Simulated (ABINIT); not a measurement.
# Rb3Sb (Fm-3m): G0W0 with ABINIT, start to end, part 3 of 3

Wanted: ground state, empty states, screening and self-energy for Rb3Sb (Fm-3m).

ABINIT 10.8.3; LDA and many-body steps on it, plane waves. Known limits of the many-body steps: not at the basis limit; screening runs away on this mesh; no spin-orbit coupling; coarse k mesh.

So far. Step 3 (Bands along the symmetry lines): The gap is 0.274 eV, as in the run before at this level. Step 4 (Empty states on the mesh, 2×2×2 mesh, 154 bands): On this mesh the gap is 0.274 eV.

### 5. Screening, 2×2×2 mesh, 140 bands, screening to 106.1 eV

The RPA dielectric matrix is built and inverted for each q.

This step: RPA screening on LDA, plane waves, norm-conserving pseudopotentials.

run.abi reads:

```
acell 3*1.0 Angstrom
rprim 
  0.000000000000 4.431586290100 4.431586290100
  4.431586290100 0.000000000000 4.431586290100
  4.431586290100 4.431586290100 0.000000000000
ntypat 2
znucl 37 51
natom 4
typat 1 1 1 2
xred 
  0.000000000000 0.000000000000 0.000000000000
  0.750000000000 0.750000000000 0.750000000000
  0.250000000000 0.250000000000 0.250000000000
  0.500000000000 0.500000000000 0.500000000000
pp_dirpath "pseudos"
pseudos "Rb.upf, Sb.upf"
ecut 40
ngkpt 2 2 2
nshiftk 1
shiftk 0 0 0
kptopt 1
chksymbreak 0
istwfk *1
occopt 1
irdwfk 1
optdriver 3
nband 140
ecuteps 3.9
inclvkb 2
awtr 1
symchi 1
indata_prefix "in"
outdata_prefix "out"
tmpdata_prefix "tmp"
```

Command:

```
$ OMP_NUM_THREADS=1 mpirun -n 8 abinit run.abi > log
```

Numbers of over 12 decimals in the logs are rounded to 6 here.

What it wrote:

```text
.Version 10.8.3 of ABINIT. v10.8.2 released Aug 2026.

 Symmetries : space group Fm -3 m (#225); Bravais cF (face-center cubic)
[... echo of the input left out ...]
== DATASET  1 ==================================================================
-   mpi_nproc: 8, omp_nthreads: 1 (-1 if OMP is not activated)

--- !DatasetInfo
iteration_state: {dtset: 1, }
dimensions: {natom: 4, nkpt: 3, mband: 140, nsppol: 1, nspinor: 1, nspden: 1, mpw: 14211, }
cutoff_energies: {ecut:  40.0, pawecutdg:  -1.0, }
electrons: {nelect:   5.00000000E+01, charge:   0.00000000E+00, occopt:   1.00000000E+00, tsmear:   1.00000000E-02, }

 SCREENING: Calculation of the susceptibility and dielectric matrices

 Based on a program developped by R.W. Godby, V. Olevano, G. Onida, and L. Reining.
 Incorporated in ABINIT by V. Olevano, G.-M. Rignanese, and M. Torrent.
.Using double precision arithmetic ; gwpc =  8

[... cell and pseudopotentials left out ...]
--------------------------------------------------------------------------------

 ==== K-mesh for the wavefunctions ====
 Number of points in the irreducible wedge :     3
[... list of points left out ...]
 Together with 48 symmetry operations and time-reversal symmetry
 yields     8 points in the full Brillouin Zone.

 ==== Q-mesh for the screening function ====
 Number of points in the irreducible wedge :     3
[... list of points left out ...]
 Together with 48 symmetry operations and time-reversal symmetry
 yields     8 points in the full Brillouin Zone.

 setmesh: FFT mesh size selected  =    45x   45x   45
          total number of points  =        91125

 vcoul_init : cutoff-mode = AUXILIARY_FUNCTION
 q-points for optical limit:   1
     1)      0.000010    0.000020    0.000030

- screening: taking advantage of time-reversal symmetry
- Maximum band index for partially occupied states nbvw = 25
- Remaining bands to be divided among processors   nbcw = 115
- Number of bands treated by each node ~14

 Number of electrons calculated from density =   50.0000; Expected =   50.0000
 average of density, n =  0.042566
 r_s =    1.7767
 omega_plasma =   19.9016 [eV]

 calculating chi0 at frequencies [eV] :
  1    0.000000E+00    0.000000E+00
  2    0.000000E+00    1.990162E+01

--------------------------------------------------------------------------------
  q-point number  1        q = ( 0.000000, 0.000000, 0.000000) [r.l.u.]
--------------------------------------------------------------------------------
[... chi0 elements left out ...]
 For q-point:  0.000010 0.000020 0.000030
  dielectric constant = 114.3339
  dielectric constant without local fields = 135.8946

  Average fulfillment of the sum rule on Im[epsilon] for q-point    1 :     56.82  [%]
[... wings left out ...]
  q-point number  2        q = ( 0.500000, 0.000000, 0.000000) [r.l.u.]
--------------------------------------------------------------------------------
[... chi0 elements left out ...]
  Average fulfillment of the sum rule on Im[epsilon] for q-point    2 :     61.86  [%]

 [... 1 further q-points ...]
```

Run time: 16 s. Hardware: 8 MPI ranks of Arm Neoverse V2, shared host; peak memory 2.9 GiB.

This step gave:

```yaml
eps_infinity_with_local_fields_on_this_mesh_along_the_program_s_q_direction: 114.3
the_same_without_local_fields: 135.9
plasma_frequency: 19.90 eV
plane_waves_in_the_screening_matrix: 411
```

Local fields lower ε∞ by 16 %. The value itself is an artefact of the mesh, where one narrow direct gap carries too much weight.

### 6. Self-energy, 2×2×2 mesh, 140 bands, screening to 106.1 eV

The self-energy is evaluated for the states that the input lists, and the levels follow from it, in one-shot runs by the linearised quasiparticle equation.

This step: G0W0 on LDA, plane waves, norm-conserving pseudopotentials.

run.abi, as its differences from that of step 5:

```diff
@@ -25,8 +25,17 @@
 irdwfk 1
-optdriver 3
+optdriver 4
 nband 140
+gwcalctyp 0
+ecutsigx 40
+symsigma 1
+nkptgw 2
+kptgw 
+  0.5000000000 0.5000000000 0.0000000000
+  0.0000000000 0.0000000000 0.0000000000
+bdgw 
+  24 27
+  23 28
 ecuteps 3.9
-inclvkb 2
-awtr 1
-symchi 1
+irdscr 1
+ppmodel 1
 indata_prefix "in"
```

What it wrote:

```text
.Version 10.8.3 of ABINIT. v10.8.2 released Aug 2026.

 Symmetries : space group Fm -3 m (#225); Bravais cF (face-center cubic)
[... echo of the input left out ...]
== DATASET  1 ==================================================================
-   mpi_nproc: 8, omp_nthreads: 1 (-1 if OMP is not activated)

--- !DatasetInfo
iteration_state: {dtset: 1, }
dimensions: {natom: 4, nkpt: 3, mband: 140, nsppol: 1, nspinor: 1, nspden: 1, mpw: 14211, }
cutoff_energies: {ecut:  40.0, pawecutdg:  -1.0, }
electrons: {nelect:   5.00000000E+01, charge:   0.00000000E+00, occopt:   1.00000000E+00, tsmear:   1.00000000E-02, }

 SIGMA: Calculation of the GW corrections

 Based on a program developped by R.W. Godby, V. Olevano, G. Onida, and L. Reining.
 Incorporated in ABINIT by V. Olevano, G.-M. Rignanese, and M. Torrent.
.Using double precision arithmetic ; gwpc =  8

[... cell and pseudopotentials left out ...]
--------------------------------------------------------------------------------

 ==== K-mesh for the wavefunctions ====
 Number of points in the irreducible wedge :     3
[... list of points left out ...]
 Together with 48 symmetry operations and time-reversal symmetry
 yields     8 points in the full Brillouin Zone.

 ==== Q-mesh for screening function ====
 Number of points in the irreducible wedge :     3
[... list of points left out ...]
 Together with 48 symmetry operations and time-reversal symmetry
 yields     8 points in the full Brillouin Zone.

 vcoul_init : cutoff-mode = AUXILIARY_FUNCTION
 q-points for optical limit:   1
     1)      0.000010    0.000020    0.000030
 setmesh: FFT mesh size selected  =    72x   72x   72
          total number of points  =       373248

 Number of electrons calculated from density =   50.0000; Expected =   50.0000
 average of density, n =  0.042566
 r_s =    1.7767
 omega_plasma =   19.9016 [eV]

 === KS Band Gaps ===
  >>>> For spin  1
   Minimum direct gap =   0.4401 [eV], located at k-point      :   0.0000  0.0000  0.0000
   Fundamental gap    =   0.2743 [eV], Top of valence bands at :   0.5000  0.5000  0.0000
                                       Bottom of conduction at :   0.0000  0.0000  0.0000
 SIGMA fundamental parameters:
 PLASMON POLE MODEL  1
 number of plane-waves for SigmaX                14211
 number of plane-waves for SigmaC and W            411
 number of plane-waves for wavefunctions         14211
 number of bands                                   140
 number of independent spin polarizations            1
 number of spinorial components                      1
 number of k-points in IBZ                           3
 number of q-points in IBZ                           3
 number of symmetry operations                      48
 number of k-points in BZ                            8
 number of q-points in BZ                            8
 number of frequencies for dSigma/dE                 9
 frequency step for dSigma/dE [eV]                0.25
 number of omega for Sigma on real axis              0
 max omega for Sigma on real axis  [eV]           0.00
 zcut for avoiding poles [eV]                     0.10

 EPSILON^-1 parameters (SCR file):
 dimension of the eps^-1 matrix on file            411
 dimension of the eps^-1 matrix used               411
 number of plane-waves for wavefunctions         14211
 number of bands                                   140
 number of q-points in IBZ                           3
 number of frequencies                               2
 number of real frequencies                          1
 number of imag frequencies                          1

 matrix elements of self-energy operator (all in [eV])

 Perturbative Calculation

--- !SelfEnergy_ee
iteration_state: {dtset: 1, }
kpoint     : [   0.500,    0.500,    0.000, ]
spin       : 1
KS_gap     :    1.338
QP_gap     :    1.857
Delta_QP_KS:    0.519
data: !SigmaeeData |
     Band     E0 <VxcDFT>   SigX SigC(E0)      Z dSigC/dE  Sig(E)    E-E0       E
       24   2.139 -10.399 -11.729   1.365   0.767  -0.303 -10.373   0.026   2.165
       25   2.139 -10.399 -11.729   1.365   0.767  -0.303 -10.373   0.026   2.165
       26   3.477  -7.506  -3.439  -3.380   0.795  -0.259  -6.960   0.545   4.022
       27   3.736  -7.428  -3.218  -3.456   0.793  -0.260  -6.829   0.599   4.335

--- !SelfEnergy_ee
iteration_state: {dtset: 1, }
kpoint     : [   0.000,    0.000,    0.000, ]
spin       : 1
KS_gap     :    0.440
QP_gap     :    1.047
Delta_QP_KS:    0.607
data: !SigmaeeData |
     Band     E0 <VxcDFT>   SigX SigC(E0)      Z dSigC/dE  Sig(E)    E-E0       E
       23   1.973 -10.096 -11.368   1.325   0.768  -0.302 -10.055   0.041   2.014
       24   1.973 -10.096 -11.368   1.325   0.768  -0.302 -10.055   0.041   2.014
       25   1.973 -10.096 -11.368   1.325   0.768  -0.302 -10.055   0.041   2.014
       26   2.413  -8.104  -4.066  -3.221   0.794  -0.259  -7.455   0.648   3.061
       27   4.308  -7.531  -3.343  -3.384   0.796  -0.256  -6.891   0.640   4.948
       28   4.308  -7.531  -3.343  -3.384   0.796  -0.256  -6.891   0.640   4.948

== END DATASET(S) ==============================================================
================================================================================

 -outvars: echo values of variables after computation  --------
           etotal      0.0000000000E+00
            nband         140
             nkpt           3
          spgroup         225
 [... the other variables as echoed above ...]

 Calculation completed.
```

The job ended after 8.4 s (8 MPI ranks; peak memory 2.8 GiB; 67 s of CPU time).

This step gave:

```yaml
g0w0_gap_on_the_points_computed: 0.8960 eV
starting_gap_on_the_mesh: 0.2743 eV
k_of_the_valence_top: 0.5, 0.5, 0
k_of_the_conduction_bottom: 0, 0, 0
z_at_the_valence_top: 0.767
z_at_the_conduction_bottom: 0.794
least_direct_g0w0_gap_on_the_computed_points: 1.047 eV
```

The gap on the mesh goes from 0.27 eV to 0.90 eV, a correction of +0.62 eV.

Limits: finite bands, cutoff and mesh; model gap, bands may invert with spin-orbit coupling; no spin-orbit coupling; coarse k mesh. v1 is the top filled band, c1 the lowest empty one. Levels before and after the correction, in eV, zero at the valence-band top of each column:

```
           conduction bottom  valence top
Kohn-Sham               0.27         0.00
     G0W0               0.90         0.00
```

```
                       level  energy (eV)
Kohn-Sham  (0.5 0.5 0) v2-v1        0.000
Kohn-Sham     (0.5 0.5 0) c1        1.338
Kohn-Sham     (0.5 0.5 0) c2        1.598
Kohn-Sham            Γ v3-v1       -0.166
Kohn-Sham               Γ c1        0.274
Kohn-Sham            Γ c2-c3        2.170
     G0W0  (0.5 0.5 0) v2-v1        0.000
     G0W0     (0.5 0.5 0) c1        1.857
     G0W0     (0.5 0.5 0) c2        2.170
     G0W0            Γ v3-v1       -0.151
     G0W0               Γ c1        0.896
     G0W0            Γ c2-c3        2.783
```

### 7. Where the time went

Times are wall times on 8 MPI ranks of Arm Neoverse V2, shared host, good to a factor of about two.

```
                          step   time  share  memory (GiB)
                  ground state   25 s   12 %           1.2
bands along the symmetry lines   79 s   39 %           1.1
      empty states on the mesh   73 s   36 %           0.8
                     screening   16 s    8 %           2.9
                   self-energy  8.4 s    4 %           2.8
```

### 8. What came out

| Property | Result |
| --- | --- |
| LDA gap | 0.27 eV, indirect |
| G0W0 gap on the mesh | 0.90 eV |
| GW settings | 2×2×2 mesh, 140 bands, screening to 106.1 eV, Godby-Needs plasmon pole |
| known limits | not at the basis limit; screening runs away on this mesh; no spin-orbit coupling; coarse k mesh |

What this shows: G0W0 moves the gap on the mesh from 0.27 eV to 0.90 eV (+0.62 eV), with Z of 0.77 and 0.79 at the edges. Local fields lower the RPA ε∞ on this mesh from 135.89 to 114.33; a Γ-centred mesh this coarse tends to raise both, most where the direct gap is narrow, while a short band sum lowers them. Only 2 of the mesh's irreducible points were corrected, so a valley elsewhere could overtake. Bands and cutoff are finite, so the gap is not at the basis limit. The miss can reach some tenths of an eV and take either sign; the mesh is an error of its own. In the G0W0 run levels were corrected at 2 k points alone, so a gap called «on the mesh» is the least over those, and an edge elsewhere would be missed. The 2×2×2 mesh is coarse for this cell, which bears on the long-range parts of exchange and screening. On this mesh the RPA ε∞ passes 90, more than nearly any semiconductor shows; a coarse mesh does this where one point with a narrow direct gap carries much weight. The screening is then too strong, and the G0W0 gap should not be taken as the material's. The many-body steps are scalar-relativistic: spin-orbit coupling is not in them.

[Paths, hosts, dates, memory and timing lines, banners, echoed tables and standing remarks are left out of the program output.]

[Logs are printed without paths, hosts, clocks, repeated set-up lines and the standing remarks that a program may print on its own settings, such as how far it seeks lower states.]

[Runs of the session that timed out or met a known fault of the program may be left out.]

[Hosts, paths, dates, database ids (printed as entryN), source tags and the programs' standing remarks are cut or masked in the printed files.]

[G0W0 gaps are taken among the corrected bands and points alone; a level outside them can change the order at an edge.]

[Where the unnamed code stands beside ABINIT at settings called matched, ABINIT's density can come from a denser mesh and the files from another edition; pairs whose starting gaps differed by over 0.03 eV were left out, so agreement reads better than it is.]
